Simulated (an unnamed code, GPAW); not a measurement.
# Energy-loss spectra of MgI2 (model structure) at finite momentum

What would EELS show for MgI2 (model structure) at finite q? The cell was made here by substitution or stacking, whether or not such a phase is known. The cell is first relaxed with the unnamed code.

Main program and level: GPAW 26.7.0; DFT, revPBE, plane-wave PAW (GPAW data sets), scalar-relativistic, RPA, finite momentum transfer.

### 1. Starting point

The cell holds 3 atoms: 2 I and 1 Mg. Cell: a = 4.323 Å, b = 4.323 Å, c = 30.600 Å, α = 90.0°, β = 90.0°, γ = 60.0°. All Cd replaced by Mg in a single layer of CdI2. Vacuum lies along c. The height across the vacuum is the one that the program set for its solve, not the one typed.

### 2. Relaxation

Spectra hang on bond lengths, so the cell is first brought to its minimum.

This step: DFT, revPBE, plane-wave PAW, default files, scalar-relativistic, relaxation (unnamed code).

The input, input.yaml:

```yaml
crystal:
  lattice:
    - [4.3230586217, 0.0, 0.0]
    - [2.1615293109, 3.7438785885, 0.0]
    - [0.0, 0.0, 19.42214369]
  atoms:
    - { symbol: I, position: [0.6666666667, 0.6666666667, 0.41246465] }
    - { symbol: I, position: [0.3333333333, 0.3333333333, 0.58753535] }
    - { symbol: Mg, position: [0.0, 0.0, 0.5] }
  periodic: [true, true, false]
kpoints:
  mp_grid: { grid: [6, 6, 1] }
scf:
  occupations: { method: fermi_dirac, width: 0.05 }
hamiltonian:
  xc: revpbe
output:
  forces: true
  stress: true
relax:
  f_tol: 0.02
  max_steps: 50
  cell: {}
```

Launch:

```sh
$ dft run input.yaml --threads 1 --pin off --max-ram 4096MiB --backend cpu --events-out ev --progress --plain --runs-dir out
```

Numbers of over 12 decimals in the logs are rounded to 6 here.

What it wrote:

```text
[...]
F+E_penalty+E_count = -16967.91961226 eV   max|allowed force component| = 9.845e-5 eV/Å   (the final SCF, on the basis selected at the relaxed cell)
  cell:  # Å, volume = 482.7476 Å³
    - [4.268060, -2.8499954341027856e-11, 0]
    - [2.134030, 3.696248, 0]
    - [0, 0, 30.600497]
  atoms:
    - { symbol: I, position: [0.666667, 0.666667, 0.262560] }
    - { symbol: I, position: [0.333333, 0.333333, 0.372141] }
    - { symbol: Mg, position: [0, 0, 0.317350] }
[key lines of the parts left out:]
SCF converged after 5 iterations
Free energy (F): -16967.919612 eV
Fermi energy:    -4.599398 eV
P = ½ c Tr σ = -0.0046 N/m
```

It took 26 s on 1 thread of Arm Neoverse V2, shared host; peak memory 0.56 GiB.

With the open boundary the program solves in a cell lengthened to 30.6 Å along the normal; volumes below are of that cell.

Step by step:

| step | energy less that of the first step (eV) | largest force component (eV/Å) | volume (Å³) |
| --- | --- | --- | --- |
| 1 | 0.0000 | 0.1770 | 495.27 |
| 2 | -0.0085 | 0.0714 | 492.58 |
| 3 | -0.0116 | 0.0086 | 489.10 |
| 4 | -0.0131 | 0.0115 | 483.65 |
| 5 | -0.0132 | 0.0001 | 482.75 |
| 6* | -0.0130 | 0.0001 | 482.75 |

Relaxation steps marked * repeat the geometry before them on a plane-wave basis chosen anew for their cell, so energy and pressure can jump there.

Forces are held to the 12 operations that the run works with; a distortion that breaks them can't arise in this run.

| cell as run | before | after | change |
| --- | --- | --- | --- |
| a (Å) | 4.323 | 4.268 | -1.3 % |
| b (Å) | 4.323 | 4.268 | -1.3 % |

The atoms that moved most (Å, along periodic axes as changes of fractional coordinates times the final cell, across vacuum about the mean position):

| atom | dx | dy | dz | length |
| --- | --- | --- | --- | --- |
| I2 | 0.000 | 0.000 | -0.024 | 0.024 |
| I1 | 0.000 | 0.000 | 0.024 | 0.024 |

The relaxed structure:

```
I Mg
1.0
     4.26806    0.00000    0.00000
     2.13403    3.69625    0.00000
     0.00000    0.00000   30.60050
I Mg
2 1
Direct
  0.66667 0.66667 0.26256
  0.33333 0.33333 0.37214
  0.00000 0.00000 0.31735
```

The relaxation ends with a largest force component of 9.8e-5 eV/Å.

### 3. Ground state

First the ground state: is it a metal or has it a gap?

This step: DFT, revPBE, plane-wave PAW (GPAW data sets), scalar-relativistic, ground state (GPAW 26.7.0).

The cell differs from the one that the last finished run ended in (c 30.600 → 19.422 Å).

The input, gs.py:

```python
from ase import Atoms
from ase.dft.bandgap import bandgap
from gpaw import GPAW, PW, FermiDirac

atoms = Atoms(['I', 'I', 'Mg'],
              cell=[[4.268060132859, -0.000000000029, 0.000000000000],
                    [2.134030066455, 3.696248499921, 0.000000000000],
                    [0.000000000000, 0.000000000000, 19.422143690000]],
              scaled_positions=[[0.666666666667, 0.666666666667, 0.413674923100],
                                [0.333333333333, 0.333333333333, 0.586325076900],
                                [0.000000000000, 0.000000000000, 0.500000000000]],
              pbc=[True, True, False])
atoms.calc = GPAW(mode=PW(500), xc='revPBE', kpts={'size': (6, 6, 1), 'gamma': True},
                  occupations=FermiDirac(0.05), maxiter=150, txt='gs.txt')
print('energy (eV)', atoms.get_potential_energy())
print('Fermi level (eV)', atoms.calc.get_fermi_level())
print('valence electrons', atoms.calc.get_number_of_electrons())
print('gap (eV)', bandgap(atoms.calc, output=None)[0])
print('direct gap (eV)', bandgap(atoms.calc, direct=True, output=None)[0])
atoms.calc.write('gs.gpw')
```

Launch:

```sh
$ OMP_NUM_THREADS=1 python gs.py
```

What it wrote:

```text
__  _  _
 | _ |_)|_||  |
 |__||  | ||/\| - 26.7.0

Versions:
  Python: 3.12.14
  ASE:    3.29.0
  Numpy:  2.5.5
  Scipy:  1.18.1
  Libxc:  7.0.0

Input parameters:
  mode=PW(ecut=500.0),
  kpts=MonkhorstPack(size=(6, 6, 1), gamma=True),
  maxiter=150,
  occupations=Occupations(name='fermi-dirac', width=0.05, fixmagmom=False),
  xc=XC(name='revPBE')

Diagonalizing LCAO Hamiltonian
Converting LCAO to pw mode

[...]
|         14 |         3.184 |     0.000 |
|         15 |         3.196 |     0.000 |

Gap: 3.775 eV
Transition (v -> c):
  (s=0, k=0, n=11, [0.00, 0.00, 0.00]) -> (s=0, k=6, n=12, [0.50, 0.50, 0.00])
Direct/indirect transitions are different
Direct gap: 4.025 eV
Transition at: (s=0, k=0, n=11, [0.00, 0.00, 0.00])
vacuum-level: 2.945  # V

--- standard output ---
energy (eV) -7.232086
Fermi level (eV) -1.317271
valence electrons 24.0
gap (eV) 3.774918
direct gap (eV) 4.024605
[key lines of the parts left out:]
Converged in 17 steps
Free energy:      -7.232086
dipole moment: (-9.159943, -5.288495, 0.000169)  # |e|*Ang
```

This step gave:

```
energy                 : -7.232 eV
Fermi energy           : -1.317 eV
gap on the k-mesh      : 3.775 eV
direct gap on the mesh : 4.025 eV
electrons              : 24
```

There is a gap, 3.77 eV on this mesh (points off the mesh can give less).

### 4. Bands for the response

The response needs many more empty bands than the density does.

This step: DFT, revPBE, plane-wave PAW (GPAW data sets), scalar-relativistic, bands at fixed density (GPAW 26.7.0).

The input, nscf.py:

```python
from ase.dft.bandgap import bandgap
from gpaw import GPAW, FermiDirac

calc = GPAW('gs.gpw').fixed_density(kpts={'size': (18, 18, 1), 'gamma': True}, nbands=63, convergence={'bands': 57},
                                    occupations=FermiDirac(0.001), txt='nscf.txt')
print('gap (eV)', bandgap(calc, output=None)[0])
print('direct gap (eV)', bandgap(calc, direct=True, output=None)[0])
print('top band over the Fermi level (eV)', min(calc.get_eigenvalues(kpt=k)[56] for k in range(len(calc.get_ibz_k_points()))) - calc.get_fermi_level())
calc.write('full.gpw', mode='all')
```

Launch:

```sh
$ OMP_NUM_THREADS=1 python nscf.py
```

What it wrote:

```text
Diagonalizing LCAO Hamiltonian
Converting LCAO to pw mode
convergence criteria:
- Maximum integral of absolute [eigenst]ate change: 4e-08 eV^2 / valence electron
maximum number of iterations: 150

SCF iterations
|iter     |      energy | eigst |  dens |
|iter:   1||             | +3.72 |       |
|iter:   2||             | +2.50 |       |
|iter:   3||             | +1.78 |       |
[...]
|iter:  14||             | -6.42 |       |
|iter:  15||             | -6.97 |       |
|iter:  16||             | -7.53c|       |
SCF steps: 16
  __  _  _
 | _ |_)|_||  |
 |__||  | ||/\| - 26.7.0

Versions:
  Python: 3.12.14
  ASE:    3.29.0
  Numpy:  2.5.5
  Scipy:  1.18.1
  Libxc:  7.0.0

Input parameters:
  mode=PW(ecut=500.0),
  convergence={'bands': 57},
  gpts=array([ 24,  24, 105]),
  kpts=MonkhorstPack(size=(18, 18, 1), gamma=True),
  maxiter=150,
  nbands=63,
  occupations=Occupations(name='fermi-dirac', width=0.001, fixmagmom=False),
  parallel={},
  xc=XC(name='revPBE')

--- standard output ---
gap (eV) 3.774918
direct gap (eV) 4.024605
top band over the Fermi level (eV) 15.839310
```

### 5. Loss at finite momentum

At finite momentum transfer the loss function −Im 1/ε shows plasmons and single-particle transitions.

This step: DFT, revPBE, plane-wave PAW (GPAW data sets), scalar-relativistic, RPA, finite momentum transfer (GPAW 26.7.0).

The input, eels.py:

```python
import numpy as np
from gpaw.response.df import DielectricFunction

df = DielectricFunction('full.gpw', frequencies={'type': 'nonlinear', 'domega0': 0.03, 'omega2': 8},
                        ecut=80,
                        eta=0.2,
                        nbands=57,
                        truncation='2D',
                        txt='df.txt')
for i, q_c in enumerate([[0.1111111111, 0.0000000000, 0.0000000000], [0.2222222222, 0.0000000000, 0.0000000000], [0.5000000000, 0.0000000000, 0.0000000000]]):
    df.get_eels_spectrum(xc='RPA', q_c=np.array(q_c), filename=f'eels_{i}.csv')
```

Launch:

```sh
$ OMP_NUM_THREADS=1 python eels.py
```

What it wrote:

```text
Using integrator: PointIntegrator
NonLinearFrequencyDescriptor(from 0.000 to 96.040 eV, 537 points)
Nonperiodic BCs:  [False False  True]
Using integrator: PointIntegrator
NonLinearFrequencyDescriptor(from 0.000 to 96.040 eV, 537 points)
Nonperiodic BCs:  [False False  True]

Calculating chi0 body with:
    Ground state adapter containing:
    Number of spins: 1
    Number of kpoints: 324
    Number of irreducible kpoints: 37
    Number of completely occupied states: 12
    Number of partially occupied states: 12

    Linear response parametrization:
    q_c: [0.1111111111, 0.0, 0.0]
    Number of frequency points: 537
    Planewave cutoff: 80.0
    Number of bands: 57
    Number of planewaves: 489
    Broadening (eta): 0.2

Integrating chi0 body.

Symmetries of q_c:
    Direct symmetries (Uq -> q): 2
    Indirect symmetries (TUq -> q): 0
In total 2 allowed symmetries.

171 groups of equivalent kpoints. 47.222222% reduction.

Integral kind: spectral function
```

This step gave:

| Property | Result |
| --- | --- |
| centre of weight of the strongest loss peak in the window | 11.29 eV |

The momentum lies along (0.87, -0.50, 0.00); shown as far as the bands summed reach, 16 eV; for a sheet the height is as the program scales it. The loss function −Im 1/ε(q,E) by energy loss; read off at these points:

| energy loss (eV) | q = 0.19 Å⁻¹ | q = 0.38 Å⁻¹ | q = 0.85 Å⁻¹ |
| --- | --- | --- | --- |
| 0.00 | 0 | 0 | 0 |
| 0.50 | 9.3e-4 | 5.4e-4 | 2.8e-4 |
| 1.00 | 0.00191 | 0.00110 | 5.7e-4 |
| 1.50 | 0.00300 | 0.00172 | 8.8e-4 |
| 2.00 | 0.00429 | 0.00244 | 0.00124 |
| 2.50 | 0.00594 | 0.00331 | 0.00168 |
| 3.00 | 0.00829 | 0.00448 | 0.00227 |
| 3.50 | 0.0124 | 0.00630 | 0.00324 |
| 4.00 | 0.0248 | 0.0103 | 0.00587 |
| 4.50 | 0.0639 | 0.0250 | 0.0139 |
| 5.00 | 0.106 | 0.0574 | 0.0256 |
| 5.50 | 0.145 | 0.0672 | 0.0306 |
| 6.00 | 0.175 | 0.0809 | 0.0297 |
| 6.50 | 0.280 | 0.131 | 0.0529 |
| 7.00 | 0.311 | 0.164 | 0.0816 |
| 7.50 | 0.328 | 0.177 | 0.0890 |
| 8.00 | 0.389 | 0.208 | 0.106 |
| 8.50 | 0.498 | 0.269 | 0.112 |
| 9.00 | 0.675 | 0.305 | 0.129 |
| 9.42 | 0.756 | 0.345 | 0.133 |
| 9.50 | 0.754 | 0.350 | 0.135 |
| 10.00 | 0.698 | 0.373 | 0.163 |
| 10.50 | 0.649 | 0.367 | 0.167 |
| 11.00 | 0.750 | 0.425 | 0.191 |
| 11.50 | 0.831 | 0.480 | 0.196 |
| 11.63 | 0.836 | 0.494 | 0.195 |
| 12.00 | 0.814 | 0.533 | 0.207 |
| 12.50 | 0.789 | 0.594 | 0.228 |
| 13.00 | 0.726 | 0.621 | 0.246 |
| 13.50 | 0.596 | 0.585 | 0.277 |
| 13.77 | 0.531 | 0.541 | 0.287 |
| 14.00 | 0.497 | 0.514 | 0.274 |
| 14.50 | 0.432 | 0.454 | 0.244 |
| 15.00 | 0.443 | 0.449 | 0.227 |
| 15.50 | 0.398 | 0.441 | 0.248 |

### 6. Outcome

| Quantity | Value |
| --- | --- |
| centre of weight of the strongest loss peak in the window (loss at finite momentum, q = 0.19 per Å) | 11.3 eV |

At q = 0.19 Å⁻¹ the loss function has distinct maxima near 9.4 eV and 11.6 eV. Heights and fine structure depend on the k-mesh and the broadening typed. Spin-orbit coupling is left out although heavy atoms are present. The window ends at 16 eV, and stronger loss can lie above it. Excitons are missing, and the revPBE gap sets the onset of loss too low as a rule.

[Machine, clock and banner lines and Python warnings are left out of the logs.]

[Logs are printed without paths, hosts, clocks, repeated set-up lines and the standing remarks that a program may print on its own settings, such as how far it seeks lower states.]

[Hosts, paths, dates, database ids (printed as entryN), source tags and the programs' standing remarks are cut or masked in the printed files.]
